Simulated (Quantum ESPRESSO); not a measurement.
## BAs: gap against volume, fitted and tested on a withheld row

System: BAs, 1 B and 1 As in the cell, space group F-43m. From the study “BAs: band edges against volume”.

Method: DFT PBE, scalar-relativistic, plane waves, PseudoDojo norm-conserving pseudopotentials, table sr-pbe-0.4.1-standard (Quantum ESPRESSO 7.5). Settings shared by all rows: cutoff 84 Ry, 8×8×8 k-mesh, Gaussian occupations, smearing width 0.001 Ry, 17 bands. A parabola through the 5 volumes nearest rest with the conduction minimum at Γ–X gives dE_g/dlnV = 0.96 eV at V/V0 = 1, and the pressures give a bulk modulus of 132 GPa there, so the gap moves by -7 meV/GPa. Semilocal functionals usually give gaps that are too small, and light masses that are too light along with them. Spin–orbit coupling is left out, which can shift and split bands of the heavier elements.

Each row is one run; the cell is scaled evenly and the fractional positions agree within 0.0002.

Computed values, one withheld (times on 4 MPI ranks of AMD EPYC 7B13 (Zen 3), shared host):

| volume (Å³/atom) | gap (eV) | time |
| --- | --- | --- |
| 12.232 | 1.0828 | 8.5 s |
| 12.649 | 1.1189 | 9.4 s |
| 13.066 | 1.1529 | 9.3 s |
| 13.344 | 1.1744 | 9.7 s |
| 13.622 | ? | 9.6 s |
| 13.9 | 1.2148 | 9.5 s |
| 14.178 | 1.2336 | 10 s |
| 14.456 | 1.2516 | 9.6 s |
| 14.734 | 1.2688 | 9.8 s |

Choose a law, fit it, and give the withheld gap (volume = 13.622 Å³/atom).

**Law.** While the same band edges bound the gap, it moves smoothly with the deformation; a parabola in u = ln(V/13.622) holds the slope and its change. In symbols, E_g = c0 + c1 u + c2 u², with gap in eV.

**Fit.** Least squares on 8 rows gives c0 = 1.19498, c1 = 0.984832 and c2 = -0.54279.

| volume (Å³/atom) | u | computed | fit | computed − fit |
| --- | --- | --- | --- | --- |
| 12.232 | -0.10763 | 1.0828 | 1.08269 | 0.00011 |
| 12.649 | -0.074108 | 1.1189 | 1.11902 | -0.00012 |
| 13.066 | -0.041673 | 1.1529 | 1.15300 | -0.00010 |
| 13.344 | -0.020619 | 1.1744 | 1.17444 | -0.00004 |
| 13.9 | 0.020203 | 1.2148 | 1.21465 | 0.00015 |
| 14.178 | 0.040005 | 1.2336 | 1.23351 | 0.00009 |
| 14.456 | 0.059423 | 1.2516 | 1.25159 | 0.00001 |
| 14.734 | 0.078472 | 1.2688 | 1.26892 | -0.00012 |

The slope at u = 0 is 0.985 eV per unit of ln V, the volume deformation potential of the gap.

**Prediction.** At volume = 13.622 Å³/atom, u = 0, so the law predicts 1.19498 eV. The computed value is 1.1951 eV, 0.00012 above the prediction (under 0.1 % of it). The row lies between fitted rows, so this is an interpolation. The miss is about equal to the rms residual of the fit, 0.00010.

[Hosts, paths, dates, database ids (printed as entryN), source tags and the programs' standing remarks are cut or masked in the printed files.]
